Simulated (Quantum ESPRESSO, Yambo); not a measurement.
**A GW run on MgH2 (P4_2/mnm) in Yambo, with inputs changed**

Aim: change inputs of a GW run on MgH2 (P4_2/mnm) and see what moves.

Main program and level: Yambo 5.3.0; PBE and many-body steps on it, plane waves.

## 1. The starting structure

Symmetry: P4_2/mnm, No. 136, tetragonal system. Conventional cell: a = 4.517 Å, b = 4.517 Å, c = 3.020 Å, α = 90.00°, β = 90.00°, γ = 90.00°. Mg has 6 H at 1.95 Å nearest. Nearest to H lie 3 Mg at 1.95 Å. Farther neighbours are not listed.

Coordinates:

```xyz
6
Lattice="4.5168 0.0000 0.0000 0.0000 4.5168 0.0000 0.0000 0.0000 3.0205" Properties=species:S:1:pos:R:3 pbc="T T T"
Mg    0.0000    0.0000    0.0000
Mg    2.2584    2.2584    1.5102
H     1.3821    1.3821    0.0000
H     0.8763    3.6405    1.5102
H     3.1347    3.1347    0.0000
H     3.6405    0.8763    1.5102
```

The cell and positions come from the Crystallography Open Database and are kept as given unless a step says otherwise.

## 2. Base

This step: Yambo 5.3.0; G0W0 on PBE, plane waves, norm-conserving pseudopotentials.

Now the one-shot GW correction: screening in the RPA, then the self-energy of the levels asked for.

The input, gw1.in:

```
HF_and_locXC
gw0
dyson
ppa
em1d
rim_cut
RandQpts= 1000000
RandGvec= 1 RL
EXXRLvcs= 76 Ry
VXCRLvcs= 304 Ry
Chimod= "HARTREE"
% BndsRnXp
 1 | 126 |
%
NGsBlkXp= 12.5 Ry
% LongDrXp
 1 | 1 | 1 |
%
% GbndRnge
 1 | 126 |
%
DysSolver= "n"
ExtendOut
PPAPntXp= 27.21138 eV
% QPkrange
 4 | 4 | 11 | 14 |
 18 | 18 | 11 | 14 |
 21 | 21 | 11 | 14 |
 1 | 1 | 11 | 14 |
%
```

Started as:

```bash
OMP_NUM_THREADS=2 mpirun -n 2 yambo -F gw1.in -J gw1 -C gw1 > gw1.log
```

Output:

```text
 Yambo, version 5.3.0

 [02] CORE Variables Setup
 =========================

  [... cell, symmetries and grids as in the set-up ...]

  [02.05] Energies & Occupations
  ==============================

  [X] === General ===
  [X] Electronic Temperature                        :  0.000000  0.000000 [eV K]
  [X] Bosonic    Temperature                        :  0.000000  0.000000 [eV K]
  [X] Finite Temperature mode                       : no
  [X] El. density                                   :  0.38947E+24 [cm-3]
  [X] Fermi Level                                   :  1.704140 [eV]

  [X] === Gaps and Widths ===
  [X] Conduction Band Min                           :  3.895282 [eV]
  [X] Valence Band Max                              :  0.000000 [eV]
  [X] Filled Bands                                  :  12
  [X] Empty Bands                                   :   13  126
  [X] Direct Gap                                    :  4.665746 [eV]
  [X] Direct Gap localized at k                     :  21
  [X] Indirect Gap                                  :  3.895282 [eV]
  [X] Indirect Gap between kpts                     :   4  18
  [X] Last valence band width                       :  2.647368 [eV]
  [X] 1st conduction band width                     :  5.219411 [eV]

 [03] Transferred momenta grid and indexing
 ==========================================

 IBZ Q-points                                      :  21
 BZ  Q-points                                      :   64

 K/Q-points units:
 rlu = crystal or reduced units; cc = cartesian coordinates; iku = interal k-units

 Q [ 1]         [rlu]:  0.000000  0.000000  0.000000
 Q [ 2]         [rlu]:  0.000000  0.000000  0.250000
 Q [ 3]         [rlu]:  0.000000  0.000000 -0.500000
 Q [ 4]         [rlu]:  0.000000  0.250000  0.000000
 Q [ 5]         [rlu]:  0.000000  0.250000  0.250000
 Q [ 6]         [rlu]:  0.000000  0.250000 -0.500000
 Q [ 7]         [rlu]:  0.000000 -0.500000  0.000000
 Q [ 8]         [rlu]:  0.000000 -0.500000  0.250000
 Q [ 9]         [rlu]:  0.000000 -0.500000 -0.500000
 Q [10]         [rlu]:  0.250000  0.250000  0.000000
     [... 9 further rows ...]
 Q [20]         [rlu]: -0.250000  0.250000 -0.250000
 Q [21]         [rlu]: -0.250000  0.250000  0.500000

 [04] Coloumb potential Random Integration (RIM)
 ===============================================

  [04.01] RIM initialization
  ==========================

  * Diagonal components only detected *

  8 x (sBL volume)        :  0.074561 [a.u.]
  sBZ random points       :  1000000
  Points outside the sBZ  :   7992674
  RL volume               :  0.596489 [a.u.]
  Integrated volume       :  0.597036 [a.u.]

  [04.02] RIM integrals
  =====================

  Gamma point sphere radius             :  0.076346 [a.u.]
  Points outside the sphere             :   799746
  [Int_sBZ(q=0) 1/q^2]*(Vol_sBZ)^(-1/3) =:  7.538312
                                 should be <:  7.795600

  Summary of Coulomb integrals for non-metallic bands |Q|[au] RIM/Bare

  Q [1] 0.100000E-4 0.966996 * Q [4] 0.184031 0.952411
  Q [19] 0.260259 0.994565 * Q [10] 0.260259 0.994039
  Q [2] 0.275196 1.179740 * Q [5] 0.331059 1.091923
  Q [7] 0.368061 0.992365 * Q [20] 0.378771 1.053954
  Q [11] 0.378771 1.053813 * Q [13] 0.411505 0.995853
  Q [8] 0.459567 1.021692 * Q [14] 0.495045 1.016188
  Q [16] 0.520517 0.998458 * Q [3] 0.550392 1.045432
  Q [6] 0.580344 1.037073 * Q [17] 0.588788 1.007986
  Q [21] 0.608823 1.030597 * Q [12] 0.608823 1.030671
  Q [9] 0.662118 1.021843 * Q [15] 0.687217 1.018806
  Q [18] 0.757542 1.012986

 [05] Dipoles
 ============

  [05.01] Setup: observables and procedures
  =========================================

 [06] Dynamic Dielectric Matrix (PPA)
 ====================================

 [WR./gw1//ndb.pp]---------------------------------------------------------------
  Brillouin Zone Q/K grids (IBZ/BZ)                :   21   64   21   64
  RL vectors                                       :   5981 [WF]
  Coulomb cutoff potential                         : none
[...]
[r,Vnl] included                                 : yes
  Field direction                                  :  0.577350E-5  0.577350E-5  0.577350E-5
  BZ energy Double Grid                            : no
  BZ energy DbGd points                            : 0
  BZ Q point size factor                           : -1.000000
  X Optical Averaged directions                    : none

 [07] Local Exchange-Correlation + Non-Local Fock
 ================================================

 [VXC] Plane waves :   37211
 [EXS] Plane waves :   4683

 QP @ state[ 1 ] K range:  1  1
 QP @ state[ 1 ] b range:  11  14
 QP @ state[ 2 ] K range:   4   4
 QP @ state[ 2 ] b range:  11  14
 QP @ state[ 3 ] K range:  18  18
 QP @ state[ 3 ] b range:  11  14
 QP @ state[ 4 ] K range:  21  21
 QP @ state[ 4 ] b range:  11  14

 [xc] Functional : Perdew, Burke & Ernzerhof(X)+Perdew, Burke & Ernzerhof(C)
 [xc] LIBXC used to calculate xc functional

 [xc] E_xc :  -17.32084 [Ha]
      E_xc :  -34.64167 [Ry]

  Local XC kind (lXC) : Perdew, Burke & Ernzerhof(X)+Perdew, Burke & Ernzerhof(C)
  Non-Local XC kind (nlXC) : Hartree-Fock

  Corrections @ K [1] :  [eV]
 <11|nlXC|11> = -15.07684  0.21456E-16 <11|lXC|11> = -11.11025  0.37763E-15
 <12|nlXC|12> = -14.78517 -0.16782E-16 <12|lXC|12> = -11.48397 -0.23591E-16
 <13|nlXC|13> = -2.917208  0.20945E-17 <13|lXC|13> = -6.816385  0.70806E-16
 <14|nlXC|14> = -5.742535 -0.66183E-18 <14|lXC|14> = -9.977685 -0.42472E-21

  Corrections @ K [4] :  [eV]
 <11|nlXC|11> = -15.04202  0.52863E-17 <11|lXC|11> = -11.18513  0.47205E-16
 <12|nlXC|12> = -15.02455 -0.10246E-16 <12|lXC|12> = -11.63013 -0.18878E-15
[...]
Corrections @ K [18] :  [eV]
[...]
Corrections @ K [21] :  [eV]
[...]
<12|nlXC|12> = -14.94148  0.22140E-16 <12|lXC|12> = -11.30453 -0.18880E-15
 <13|nlXC|13> = -4.638351 -0.29746E-17 <13|lXC|13> = -8.888659 -0.39392E-19
 <14|nlXC|14> = -3.511071 -0.15165E-17 <14|lXC|14> = -7.761147 -0.76707E-16

  [07.01] Hartree-Fock occupations report
  =======================================

  [Hartree-Fock] === General ===
  [Hartree-Fock] Electronic Temperature             :  0.000000  0.000000 [eV K]
  [Hartree-Fock] Bosonic    Temperature             :  0.000000  0.000000 [eV K]
  [Hartree-Fock] Finite Temperature mode            : no
  [Hartree-Fock] El. density                        :  0.38947E+24 [cm-3]
  [Hartree-Fock] Fermi Level                        :  1.704140 [eV]

  [Hartree-Fock] === Gaps and Widths ===
  [Hartree-Fock] Conduction Band Min                :  4.179119 [eV]
  [Hartree-Fock] Valence Band Max                   : -0.019702 [eV]
  [Hartree-Fock] Filled Bands                       :  12
  [Hartree-Fock] Empty Bands                        :   13  126
  [Hartree-Fock] Direct Gap                         :  4.665748 [eV]
  [Hartree-Fock] Direct Gap localized at k          :  12
  [Hartree-Fock] Indirect Gap                       :  4.198821 [eV]
  [Hartree-Fock] Indirect Gap between kpts          :   3  12
  [Hartree-Fock] Last valence band width            :  4.632971 [eV]
  [Hartree-Fock] 1st conduction band width          :  4.935574 [eV]

 [08] Dyson equation: Newton solver
 ==================================

  [08.01] G0W0 (W PPA)
  ====================

  [  GW  ] Bands range     :    1  126
  [GW/PPA] G damping       :  0.100000 [eV]

  QP @ state[ 1 ] K range:  1  1
  QP @ state[ 1 ] b range:  11  14
  QP @ state[ 2 ] K range:   4   4
  QP @ state[ 2 ] b range:  11  14
  QP @ state[ 3 ] K range:  18  18
  QP @ state[ 3 ] b range:  11  14
  QP @ state[ 4 ] K range:  21  21
  QP @ state[ 4 ] b range:  11  14

   Sc/G bands                                       :    1  126
   Sc/G damping                                     :  0.100000 ev
   Sc bands terminator                              : no
   Sx RL components                                 :   4683

   QP @ state[ 1 ] K range                          :  1  1
   QP @ state[ 1 ] b range                          :  11  14
   QP @ state[ 2 ] K range                          :   4   4
   QP @ state[ 2 ] b range                          :  11  14
   QP @ state[ 3 ] K range                          :  18  18
   QP @ state[ 3 ] b range                          :  11  14
   QP @ state[ 4 ] K range                          :  21  21
   QP @ state[ 4 ] b range                          :  11  14
   GF energies kind                                 : Perdew, Burke & Ernzerhof(X)+Perdew, Burke & Ernzerhof(C)
   GF WF`s kind                                     : Perdew, Burke & Ernzerhof(X)+Perdew, Burke & Ernzerhof(C)
   Xs energies kind                                 : Perdew, Burke & Ernzerhof(X)+Perdew, Burke & Ernzerhof(C)
   Xs WF`s kind                                     : Perdew, Burke & Ernzerhof(X)+Perdew, Burke & Ernzerhof(C)

 [11] Game Over & Game summary
```

Run time: 4.5 min. Hardware: 2 MPI ranks of Arm Neoverse V1, shared host; peak memory 1.1 GiB; 17 min of CPU time.

Numbers from this step:

| Property | Result |
| --- | --- |
| G0W0 gap on the mesh | 5.928 eV |
| starting gap on the mesh | 3.895 eV |
| k of the valence top | 0, 0.25, 0 |
| k of the conduction bottom | -0.5, -0.5, -0.5 |
| least direct G0W0 gap on the computed points | 6.744 eV |
| Z at the valence top | 0.7858 |
| Z at the conduction bottom | 0.8245 |

The gap on the mesh goes from 3.90 eV to 5.93 eV, a correction of +2.03 eV.

## 3. No random integration

gw2.in, as its differences from gw1.in of step 2:

```diff
@@ -6,3 +6,3 @@
 rim_cut
-RandQpts= 1000000
+RandQpts= 0
 RandGvec= 1 RL
```

Started as:

```bash
OMP_NUM_THREADS=2 mpirun -n 2 yambo -F gw2.in -J gw2,gw1_W -C gw2 > gw2.log
```

Output:

```text
 Yambo, version 5.3.0

 [02] CORE Variables Setup
 =========================

  [... cell, symmetries and grids as in the set-up ...]

  [02.05] Energies & Occupations
  ==============================

  [X] === General ===
  [X] Electronic Temperature                        :  0.000000  0.000000 [eV K]
  [X] Bosonic    Temperature                        :  0.000000  0.000000 [eV K]
  [X] Finite Temperature mode                       : no
  [X] El. density                                   :  0.38947E+24 [cm-3]
  [X] Fermi Level                                   :  1.704140 [eV]

  [X] === Gaps and Widths ===
  [X] Conduction Band Min                           :  3.895282 [eV]
  [X] Valence Band Max                              :  0.000000 [eV]
  [X] Filled Bands                                  :  12
  [X] Empty Bands                                   :   13  126
  [X] Direct Gap                                    :  4.665746 [eV]
  [X] Direct Gap localized at k                     :  21
  [X] Indirect Gap                                  :  3.895282 [eV]
  [X] Indirect Gap between kpts                     :   4  18
  [X] Last valence band width                       :  2.647368 [eV]
  [X] 1st conduction band width                     :  5.219411 [eV]

 [03] Transferred momenta grid and indexing
 ==========================================

 IBZ Q-points                                      :  21
 BZ  Q-points                                      :   64

 K/Q-points units:
 rlu = crystal or reduced units; cc = cartesian coordinates; iku = interal k-units

 Q [ 1]         [rlu]:  0.000000  0.000000  0.000000
 Q [ 2]         [rlu]:  0.000000  0.000000  0.250000
 Q [ 3]         [rlu]:  0.000000  0.000000 -0.500000
[...]
Q [ 8]         [rlu]:  0.000000 -0.500000  0.250000
 Q [ 9]         [rlu]:  0.000000 -0.500000 -0.500000
 Q [10]         [rlu]:  0.250000  0.250000  0.000000
     [... 9 further rows ...]
 Q [20]         [rlu]: -0.250000  0.250000 -0.250000
 Q [21]         [rlu]: -0.250000  0.250000  0.500000

 [04] Dipoles
 ============

  [04.01] Setup: observables and procedures
  =========================================

 [05] Dynamic Dielectric Matrix (PPA)
 ====================================

   Sc/G bands                                       :    1  126
   Sc/G damping                                     :  0.100000 ev
   Sc bands terminator                              : no
   Sx RL components                                 :   4683

   QP @ state[ 1 ] K range                          :  1  1
   QP @ state[ 1 ] b range                          :  11  14
   QP @ state[ 2 ] K range                          :   4   4
   QP @ state[ 2 ] b range                          :  11  14
   QP @ state[ 3 ] K range                          :  18  18
   QP @ state[ 3 ] b range                          :  11  14
   QP @ state[ 4 ] K range                          :  21  21
   QP @ state[ 4 ] b range                          :  11  14
   GF energies kind                                 : Perdew, Burke & Ernzerhof(X)+Perdew, Burke & Ernzerhof(C)
   GF WF`s kind                                     : Perdew, Burke & Ernzerhof(X)+Perdew, Burke & Ernzerhof(C)
   Xs energies kind                                 : Perdew, Burke & Ernzerhof(X)+Perdew, Burke & Ernzerhof(C)
   Xs WF`s kind                                     : Perdew, Burke & Ernzerhof(X)+Perdew, Burke & Ernzerhof(C)

 [10] Game Over & Game summary
```

Elapsed: 2 min, on 2 MPI ranks; peak memory 0.97 GiB; 8 min of CPU time.

This step gave:

```
G0W0 gap on the mesh                         : 5.905 eV
starting gap on the mesh                     : 3.895 eV
k of the valence top                         : 0, 0.25, 0
k of the conduction bottom                   : -0.5, -0.5, -0.5
least direct G0W0 gap on the computed points : 6.722 eV
Z at the valence top                         : 0.7874
Z at the conduction bottom                   : 0.8257
```

## 4. Core charge in Vxc

gw3.in, as its differences from gw2.in of step 3:

```diff
@@ -6,3 +6,3 @@
 rim_cut
-RandQpts= 0
+RandQpts= 1000000
 RandGvec= 1 RL
@@ -30 +30,2 @@
 %
+UseNLCC
```

Started as:

```bash
OMP_NUM_THREADS=2 mpirun -n 2 yambo -F gw3.in -J gw3,gw1_W -C gw3 > gw3.log
```

Output:

```text
 Yambo, version 5.3.0

 [02] CORE Variables Setup
 =========================

  [... cell, symmetries and grids as in the set-up ...]

  [02.05] Energies & Occupations
  ==============================

  [X] === General ===
  [X] Electronic Temperature                        :  0.000000  0.000000 [eV K]
  [X] Bosonic    Temperature                        :  0.000000  0.000000 [eV K]
  [X] Finite Temperature mode                       : no
  [X] El. density                                   :  0.38947E+24 [cm-3]
[...]
QP @ state[ 3 ] b range                          :  11  14
   QP @ state[ 4 ] K range                          :  21  21
   QP @ state[ 4 ] b range                          :  11  14
   GF energies kind                                 : Perdew, Burke & Ernzerhof(X)+Perdew, Burke & Ernzerhof(C)
   GF WF`s kind                                     : Perdew, Burke & Ernzerhof(X)+Perdew, Burke & Ernzerhof(C)
   Xs energies kind                                 : Perdew, Burke & Ernzerhof(X)+Perdew, Burke & Ernzerhof(C)
   Xs WF`s kind                                     : Perdew, Burke & Ernzerhof(X)+Perdew, Burke & Ernzerhof(C)

 [11] Game Over & Game summary
```

Run time: 2 min. Hardware: 2 MPI ranks; peak memory 0.97 GiB; 8 min of CPU time.

Numbers from this step:

- G0W0 gap on the mesh: 5.928 eV
- starting gap on the mesh: 3.895 eV
- k of the valence top: 0, 0.25, 0
- k of the conduction bottom: -0.5, -0.5, -0.5
- least direct G0W0 gap on the computed points: 6.744 eV

Against G0W0 in Yambo (4×4×4 mesh, 126 bands, screening to 170.1 eV, Godby-Needs plasmon pole), the gap moves by +0.000 eV.

## 5. Exchange cutoff

gw4.in, as its differences from gw3.in of step 4:

```diff
@@ -8,3 +8,3 @@
 RandGvec= 1 RL
-EXXRLvcs= 76 Ry
+EXXRLvcs= 152 Ry
 VXCRLvcs= 304 Ry
@@ -30,2 +30 @@
 %
-UseNLCC
```

Started as:

```bash
OMP_NUM_THREADS=2 mpirun -n 2 yambo -F gw4.in -J gw4,gw1_W -C gw4 > gw4.log
```

Output:

```text
 Yambo, version 5.3.0

 [02] CORE Variables Setup
 =========================

  [... cell, symmetries and grids as in the set-up ...]

  [02.05] Energies & Occupations
  ==============================

  [X] === General ===
  [X] Electronic Temperature                        :  0.000000  0.000000 [eV K]
  [X] Bosonic    Temperature                        :  0.000000  0.000000 [eV K]
  [X] Finite Temperature mode                       : no
  [X] El. density                                   :  0.38947E+24 [cm-3]
  [X] Fermi Level                                   :  1.704140 [eV]

  [X] === Gaps and Widths ===
  [X] Conduction Band Min                           :  3.895282 [eV]
  [X] Valence Band Max                              :  0.000000 [eV]
  [X] Filled Bands                                  :  12
  [X] Empty Bands                                   :   13  126
  [X] Direct Gap                                    :  4.665746 [eV]
  [X] Direct Gap localized at k                     :  21
  [X] Indirect Gap                                  :  3.895282 [eV]
  [X] Indirect Gap between kpts                     :   4  18
  [X] Last valence band width                       :  2.647368 [eV]
  [X] 1st conduction band width                     :  5.219411 [eV]

 [03] Transferred momenta grid and indexing
 ==========================================

 IBZ Q-points                                      :  21
 BZ  Q-points                                      :   64

 K/Q-points units:
 rlu = crystal or reduced units; cc = cartesian coordinates; iku = interal k-units

 Q [ 1]         [rlu]:  0.000000  0.000000  0.000000
 Q [ 2]         [rlu]:  0.000000  0.000000  0.250000
 Q [ 3]         [rlu]:  0.000000  0.000000 -0.500000
[...]
Q [ 8]         [rlu]:  0.000000 -0.500000  0.250000
 Q [ 9]         [rlu]:  0.000000 -0.500000 -0.500000
 Q [10]         [rlu]:  0.250000  0.250000  0.000000
     [... 9 further rows ...]
 Q [20]         [rlu]: -0.250000  0.250000 -0.250000
 Q [21]         [rlu]: -0.250000  0.250000  0.500000

 [04] Coloumb potential Random Integration (RIM)
 ===============================================

 Summary of Coulomb integrals for non-metallic bands |Q|[au] RIM/Bare

 Q [1] 0.100000E-4 0.966996 * Q [4] 0.184031 0.952411
 Q [19] 0.260259 0.994565 * Q [10] 0.260259 0.994039
 Q [2] 0.275196 1.179740 * Q [5] 0.331059 1.091923
[...]
Q [21] 0.608823 1.030597 * Q [12] 0.608823 1.030671
 Q [9] 0.662118 1.021843 * Q [15] 0.687217 1.018806
 Q [18] 0.757542 1.012986

 [05] Dipoles
 ============

  [05.01] Setup: observables and procedures
  =========================================

 [06] Dynamic Dielectric Matrix (PPA)
 ====================================

   Sc/G bands                                       :    1  126
   Sc/G damping                                     :  0.100000 ev
   Sc bands terminator                              : no
   Sx RL components                                 :  13179

   QP @ state[ 1 ] K range                          :  1  1
   QP @ state[ 1 ] b range                          :  11  14
   QP @ state[ 2 ] K range                          :   4   4
   QP @ state[ 2 ] b range                          :  11  14
   QP @ state[ 3 ] K range                          :  18  18
   QP @ state[ 3 ] b range                          :  11  14
   QP @ state[ 4 ] K range                          :  21  21
   QP @ state[ 4 ] b range                          :  11  14
   GF energies kind                                 : Perdew, Burke & Ernzerhof(X)+Perdew, Burke & Ernzerhof(C)
   GF WF`s kind                                     : Perdew, Burke & Ernzerhof(X)+Perdew, Burke & Ernzerhof(C)
   Xs energies kind                                 : Perdew, Burke & Ernzerhof(X)+Perdew, Burke & Ernzerhof(C)
   Xs WF`s kind                                     : Perdew, Burke & Ernzerhof(X)+Perdew, Burke & Ernzerhof(C)

 [11] Game Over & Game summary
```

Wall time 2.1 min (2 MPI ranks); peak memory 0.97 GiB; 8 min of CPU time.

Numbers from this step:

* G0W0 gap on the mesh: 5.927 eV
* starting gap on the mesh: 3.895 eV
* k of the valence top: 0, 0.25, 0
* k of the conduction bottom: -0.5, -0.5, -0.5
* least direct G0W0 gap on the computed points: 6.743 eV
* Z at the valence top: 0.7858
* Z at the conduction bottom: 0.8245

[end of part 1 of 2]

[Paths, hosts, dates, memory and timing lines, banners, echoed tables and standing remarks are left out of the program output.]

[Logs are printed without paths, hosts, clocks, repeated set-up lines and the standing remarks that a program may print on its own settings, such as how far it seeks lower states.]

[Runs of the session that timed out or met a known fault of the program may be left out.]

[Hosts, paths, dates, database ids (printed as entryN), source tags and the programs' standing remarks are cut or masked in the printed files.]

[This study's Quantum ESPRESSO runs used version 7.5.]
